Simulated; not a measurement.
# SrTiO3 (Tausonite): bands and screening cutoff converge together, part 2 of 2

Aim: vary empty bands and screening cutoff apart and together in G0W0 on SrTiO3 (Tausonite).

G0W0 on PBE, plane waves, PAW; PAW set soft_1. Known limits of the many-body steps: not at the basis limit; no spin-orbit coupling; coarse k mesh.

So far. Step 7 (248 empty bands, screening to 150 eV): The G0W0 gap on the mesh is 3.404 eV.

### Step 8. 441 empty bands, screening to 220 eV

Input file input.yaml:

```yaml
crystal:
  lattice:
    - [3.90528, 0.0, 0.0]
    - [0.0, 3.90528, 0.0]
    - [0.0, 0.0, 3.90528]
  atoms:
    - { symbol: Sr, position: [0.5, 0.5, 0.5] }
    - { symbol: Ti, position: [0.0, 0.0, 0.0] }
    - { symbol: O, position: [0.5, 0.0, 0.0] }
    - { symbol: O, position: [0.0, 0.5, 0.0] }
    - { symbol: O, position: [0.0, 0.0, 0.5] }
kpoints:
  mp_grid: { grid: [4, 4, 4] }
hamiltonian:
  xc: pbe
  pseudopotentials: { kind: paw, paw: { folder: soft_1 } }
scf:
  occupations: { method: fixed }
gw:
  n_empty_bands: 441
  ecut_chi: 220
  qp_bands: [v2, c2]
  qp_kpoints: band_edges
  screening: { model: contour_deformation }
```

Started as:

```sh
$ dft run input.yaml --threads 2 --pin off --max-ram 73728MiB --backend cuda --events-out ev --progress --plain --runs-dir out --devices 1 --max-vram 13GiB
```

Numbers of over 12 decimals in the logs are rounded to 6 here.

What it wrote:

```text
GPUs: using 1 of 1 available (devices: 1).
[...]
GPU FFT provider: cuFFT
GPU libraries: cuBLAS 13.8.2, cuFFT 12.4.0, cuSOLVER 12.3.4
Crystal: 5 atoms, lattice volume = 59.560 Å³
Basis set: ecut = 420 eV, 1189 PW (Γ)
Bands: 25, of which v1, the nominal top of the filled ones, is band 20 counted from 1 (19 counted from 0)
Symmetry: 48 space group operations
[...]
k-points: 10 of 64
[...]
1    22     12.8943   -14.2172    -6.6410   -21.8816  0.7113    13.9446    13.9177  root
[...]
9    19      9.9656   -26.0821     4.5206   -21.0149  0.7133     9.4123     9.4190  root
     9    20      9.9656   -26.0821     4.5206   -21.0149  0.7133     9.4123     9.4190  root
     9    21     14.4354   -14.5039    -8.2086   -23.7947  0.6641    15.5648    15.5177  root
     9    22     14.4354   -14.5039    -8.2086   -23.7947  0.6641    15.5648    15.5177  root
[key lines of the parts left out:]
SCF converged after 9 iterations
Free energy (F): -7754.480217 eV
Fermi energy:    9.965625 eV
```

Wall time 12 s (1 × NVIDIA H100 80GB HBM3 (shared by 6 runs) with 2 threads of AMD EPYC 7R13 (Zen 3), shared host); peak memory 1.5 GiB.

The G0W0 gap on the mesh is 3.448 eV.

### Step 9. 135 empty bands, screening to 300 eV

input.yaml, as its differences from that of step 8:

```diff
@@ -19,4 +19,4 @@
 gw:
-  n_empty_bands: 441
-  ecut_chi: 220
+  n_empty_bands: 135
+  ecut_chi: 300
   qp_bands: [v2, c2]
```

What it wrote:

```text
GPUs: using 1 of 1 available (devices: 1).
[...]
GPU FFT provider: cuFFT
GPU libraries: cuBLAS 13.8.2, cuFFT 12.4.0, cuSOLVER 12.3.4
Crystal: 5 atoms, lattice volume = 59.560 Å³
Basis set: ecut = 420 eV, 1189 PW (Γ)
Bands: 25, of which v1, the nominal top of the filled ones, is band 20 counted from 1 (19 counted from 0)
Symmetry: 48 space group operations
[...]
k-points: 10 of 64
[...]
1    22     12.8943   -14.2172    -6.3151   -21.8816  0.7102    14.2953    14.2436  root
[...]
9    19      9.9656   -26.0821     4.8568   -21.0149  0.7118     9.7543     9.7552  root
     9    20      9.9656   -26.0821     4.8568   -21.0149  0.7118     9.7543     9.7552  root
     9    21     14.4354   -14.5039    -7.8984   -23.7947  0.6620    15.9135    15.8278  root
     9    22     14.4354   -14.5039    -7.8984   -23.7947  0.6620    15.9135    15.8278  root
[key lines of the parts left out:]
SCF converged after 9 iterations
Free energy (F): -7754.480217 eV
Fermi energy:    9.965625 eV
```

It took 9.5 s on 1 × NVIDIA H100 80GB HBM3 (shared by 6 runs) with 2 threads; peak memory 1.8 GiB; 12 s of CPU time.

The G0W0 gap on the mesh is 3.428 eV.

### Step 10. 702 empty bands, screening to 300 eV

input.yaml, as its differences from that of step 9:

```diff
@@ -19,3 +19,3 @@
 gw:
-  n_empty_bands: 135
+  n_empty_bands: 702
   ecut_chi: 300
```

What it wrote:

```text
GPUs: using 1 of 1 available (devices: 1).
[...]
GPU FFT provider: cuFFT
GPU libraries: cuBLAS 13.8.2, cuFFT 12.4.0, cuSOLVER 12.3.4
Crystal: 5 atoms, lattice volume = 59.560 Å³
Basis set: ecut = 420 eV, 1189 PW (Γ)
Bands: 25, of which v1, the nominal top of the filled ones, is band 20 counted from 1 (19 counted from 0)
Symmetry: 48 space group operations
[...]
k-points: 10 of 64
[...]
1    22     12.8943   -14.2172    -6.7128   -21.8816  0.7098    13.8691    13.8459  root
[...]
9    19      9.9656   -26.0821     4.4329   -21.0149  0.7116     9.3222     9.3313  root
     9    20      9.9656   -26.0821     4.4329   -21.0149  0.7116     9.3222     9.3313  root
     9    21     14.4354   -14.5039    -8.2847   -23.7947  0.6621    15.4814    15.4415  root
     9    22     14.4354   -14.5039    -8.2847   -23.7947  0.6621    15.4814    15.4415  root
[key lines of the parts left out:]
SCF converged after 9 iterations
Free energy (F): -7754.480217 eV
Fermi energy:    9.965625 eV
```

Elapsed: 17 s, on 1 × NVIDIA H100 80GB HBM3 (shared by 6 runs) with 2 threads; peak memory 2.1 GiB.

The G0W0 gap on the mesh is 3.475 eV.

### Step 11. The grid

Start PBE, 4×4×4 mesh. Times are wall times on 1 × NVIDIA H100 80GB HBM3 (shared by 6 runs) with 2 threads of AMD EPYC 7R13 (Zen 3), shared host, good to a factor of about two.

```
cutoff (eV)  plane waves at q = 0  bands summed  gap (eV)  Σc valence (eV)  Σc conduction (eV)   time
         50                    57            67     3.608             5.10               -5.91  3.6 s
         50                    57           268     3.520             4.85               -6.25   13 s
        100                   147           155     3.397             4.87               -6.35  5.8 s
        100                   147           722     3.350             4.70               -6.57   11 s
        150                   251            67     3.454             5.24               -5.92  5.6 s
        150                   251           268     3.404             4.68               -6.54  6.1 s
        220                   461           461     3.448             4.52               -6.65   12 s
        300                   739           155     3.428             4.86               -6.33  9.5 s
        300                   739           722     3.475             4.43               -6.71   17 s
```

### Step 12. Summary of results

```json
{"67 bands, 50 eV": "3.608 eV", "268 bands, 50 eV": "3.520 eV", "155 bands, 100 eV": "3.397 eV", "722 bands, 100 eV": "3.350 eV", "67 bands, 150 eV": "3.454 eV", "268 bands, 150 eV": "3.404 eV", "461 bands, 220 eV": "3.448 eV", "155 bands, 300 eV": "3.428 eV", "722 bands, 300 eV": "3.475 eV", "estimated limit along the diagonal": "3.52 eV", "mesh and start": "4×4×4, PBE"}
```

At 50 eV, going from 67 to 268 bands moves the gap by −0.09 eV. At 100 eV, going from 155 to 722 bands moves the gap by −0.05 eV. At 150 eV, going from 67 to 268 bands moves the gap by −0.05 eV. At 300 eV, going from 155 to 722 bands moves the gap by +0.05 eV. At 67 bands, raising the cutoff from 50 to 150 eV moves it by −0.15 eV. At 268 bands, raising the cutoff from 50 to 150 eV moves it by −0.12 eV. At 155 bands, raising the cutoff from 100 to 300 eV moves it by +0.03 eV. At 722 bands, raising the cutoff from 100 to 300 eV moves it by +0.12 eV. Along the diagonal, where both rise together, the two highest rungs point to 3.52 eV. Gaps are over the mesh's points; an edge off the mesh would be missed. A low cutoff hides what high bands add, so a band series at one cutoff can look settled before the gap is. The 4×4×4 mesh is coarse for this cell (its supercell is 16 Å along the shortest edge). The RPA ε∞ on it, from the PBE start, is 6.52; such meshes misread the long-range screening, most where the gap is narrow. This is the ideal cubic cell; many perovskites, halides above all, are cubic only on average, and local tilts or off-centring can widen the gap. The many-body steps are scalar-relativistic: spin-orbit coupling is not in them.

[Paths, hosts, dates, memory and timing lines, banners, echoed tables and standing remarks are left out of the program output.]

[Logs are printed without paths, hosts, clocks, repeated set-up lines and the standing remarks that a program may print on its own settings, such as how far it seeks lower states.]

[Runs of the session that timed out or met a known fault of the program may be left out.]

[Cells called generated may have been cut or substituted from an entry of the Crystallography Open Database or the Materials Project.]

[Hosts, paths, dates, database ids (printed as entryN), source tags and the programs' standing remarks are cut or masked in the printed files.]
